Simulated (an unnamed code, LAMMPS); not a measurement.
## Atom list for Amorphous Hg32S32 (64 atoms)

The starting structure: 64 atoms (32 Hg, 32 S) placed at random at 7.5 g/cm³, melted at 2500 K for 10 ps at fixed volume with the Stillinger-Weber II-VI potential (Zhou et al., Phys. Rev. B 88, 085309 (2013)). Quenched from 2500 K to 500 K at 20 K/ps and fixed volume, held 5 ps.

This is the frame at 188 fs of a trajectory (instantaneous temperature 947 K). Method: Kohn-Sham DFT, PBE, PAW (set soft_2, large core), plane waves (unnamed code); cutoff 420 eV, Γ point, gaussian smearing of 0.025 eV; density 7.50 g/cm³.

Cell vectors (Å):

```
11.813 0.000 0.000
0.000 11.813 0.000
0.000 0.000 11.813
```

Positions (Å):

```
1 Hg 10.366 0.756 3.600
2 Hg 11.492 0.809 7.646
3 Hg 4.769 1.319 9.916
4 Hg 8.597 5.231 3.860
5 Hg 10.852 4.199 6.123
6 Hg 0.697 9.847 8.954
7 Hg 11.349 4.388 0.897
8 Hg 6.745 6.613 0.649
9 Hg 5.644 8.663 9.860
10 Hg 2.680 6.672 11.661
11 Hg 1.163 6.520 3.530
12 Hg 5.086 4.748 8.822
13 Hg 11.015 9.032 5.015
14 Hg 1.871 0.245 4.539
15 Hg 7.361 8.843 3.350
16 Hg 10.232 8.303 0.836
17 Hg 0.793 11.799 1.421
18 Hg 8.681 3.190 10.003
19 Hg 1.415 2.839 10.001
20 Hg 2.563 5.162 6.313
21 Hg 11.572 6.474 9.999
22 Hg 2.666 8.059 5.173
23 Hg 5.921 7.077 5.776
24 Hg 3.954 10.778 7.076
25 Hg 8.799 6.901 7.556
26 Hg 3.553 2.062 0.795
27 Hg 4.232 5.182 3.171
28 Hg 5.306 2.217 5.273
29 Hg 8.697 10.859 10.352
30 Hg 7.991 1.437 1.393
31 Hg 5.520 11.506 2.660
32 Hg 7.904 10.992 6.936
33 S 5.815 10.737 8.369
34 S 4.541 7.278 2.068
35 S 0.159 2.115 5.538
36 S 11.755 1.994 0.116
37 S 5.556 10.752 0.241
38 S 3.388 4.095 11.286
39 S 9.443 2.816 2.585
40 S 7.732 10.483 0.699
41 S 8.328 4.340 7.495
42 S 7.926 8.758 5.844
43 S 3.428 11.559 11.382
44 S 4.192 2.846 7.826
45 S 6.176 4.814 4.686
46 S 9.595 5.395 11.047
47 S 6.743 6.335 9.908
48 S 2.748 8.636 9.961
49 S 0.757 4.654 8.372
50 S 0.405 6.625 1.284
51 S 11.203 10.287 2.872
52 S 10.773 9.786 7.306
53 S 4.679 8.510 3.461
54 S 6.423 2.673 11.588
55 S 1.792 10.292 6.210
56 S 8.299 1.012 8.528
57 S 1.195 0.421 9.478
58 S 10.258 8.887 10.386
59 S 7.339 0.764 4.439
60 S 8.623 7.178 2.252
61 S 2.362 4.091 4.151
62 S 3.775 1.360 3.342
63 S 3.980 7.064 7.289
64 S 10.472 6.337 5.120
```

Q: Give the force on every atom.

Columns: atom, fx, fy, fz (forces in eV/Å).

```
1 -0.097 0.275 0.465
2 -0.375 0.362 -0.479
3 0.541 0.242 -0.540
4 -0.444 -1.058 0.326
5 -0.162 -0.472 0.971
6 1.022 -1.297 1.145
7 -0.309 -1.280 0.070
8 0.113 -0.269 -0.609
9 -0.592 -0.238 -0.174
10 -0.094 0.142 -0.681
11 0.139 0.199 0.979
12 0.902 0.842 0.632
13 -0.074 -0.256 -0.075
14 0.180 0.313 -0.411
15 -0.416 1.196 0.428
16 0.226 0.352 0.379
17 0.536 0.408 -0.577
18 -0.299 0.522 -0.211
19 0.099 0.733 -0.226
20 -0.040 -0.236 0.960
21 0.259 -0.204 -1.106
22 -0.754 -0.088 -0.037
23 0.186 0.112 0.316
24 -1.018 -0.383 -0.214
25 -0.045 -0.702 -0.136
26 0.012 -0.274 0.525
27 0.103 -0.641 -0.035
28 0.586 0.202 0.770
29 0.022 1.257 -1.403
30 -1.097 -0.648 -1.079
31 0.351 -0.205 0.290
32 0.503 0.221 -0.817
33 0.203 0.144 1.230
34 -0.496 -1.939 -4.366
35 -0.427 -0.899 -0.125
36 -0.318 0.587 0.446
37 -0.491 -0.169 -0.019
38 -0.218 1.208 -0.045
39 0.936 1.348 0.777
40 1.015 0.251 1.146
41 0.665 0.552 0.112
42 -0.051 -0.220 0.235
43 -0.699 0.243 0.609
44 -0.084 -1.179 -0.742
45 1.043 -0.386 -0.058
46 -0.352 -0.805 0.172
47 -0.704 0.548 0.213
48 0.059 -0.661 0.346
49 0.045 0.647 -0.243
50 0.223 0.152 -0.430
51 -0.178 -0.117 -0.126
52 -1.362 -0.004 -0.253
53 1.019 3.281 2.696
54 0.366 -0.345 -0.238
55 0.754 0.623 -0.089
56 0.947 -0.409 0.994
57 0.107 -0.394 -0.091
58 0.423 -0.125 -0.915
59 -0.636 -0.645 -0.046
60 -0.368 -0.642 -0.589
61 -0.966 -0.440 -0.056
62 -0.391 0.032 -0.082
63 -0.303 -0.062 0.271
64 0.273 0.698 -0.180
```

The quench rate of 20 K/ps is many orders above laboratory rates, so the cell is likely richer in defects and strain than a real sample. The network of bonds at the start is that of the classical potential that made the cell. Only the Γ point is sampled, in a cell whose shortest periodic width is 12 Å.

The r.m.s. force component is 0.734 eV/Å; the longest force, 4.80 eV/Å, acts on S34. The energy lies 69.6 meV/atom below that of the first step of this run.

Cost of the run (unnamed code, dynamics of 126 steps, PBE, HgS, 64 atoms, k-mesh 1×1×1, cutoff 420 eV): 18 min of wall time on 4 threads of Arm Neoverse V2, shared host.

[Logs are printed without paths, hosts, clocks, repeated set-up lines and the standing remarks that a program may print on its own settings, such as how far it seeks lower states.]

[Hosts, paths, dates, database ids (printed as entryN), source tags and the programs' standing remarks are cut or masked in the printed files.]
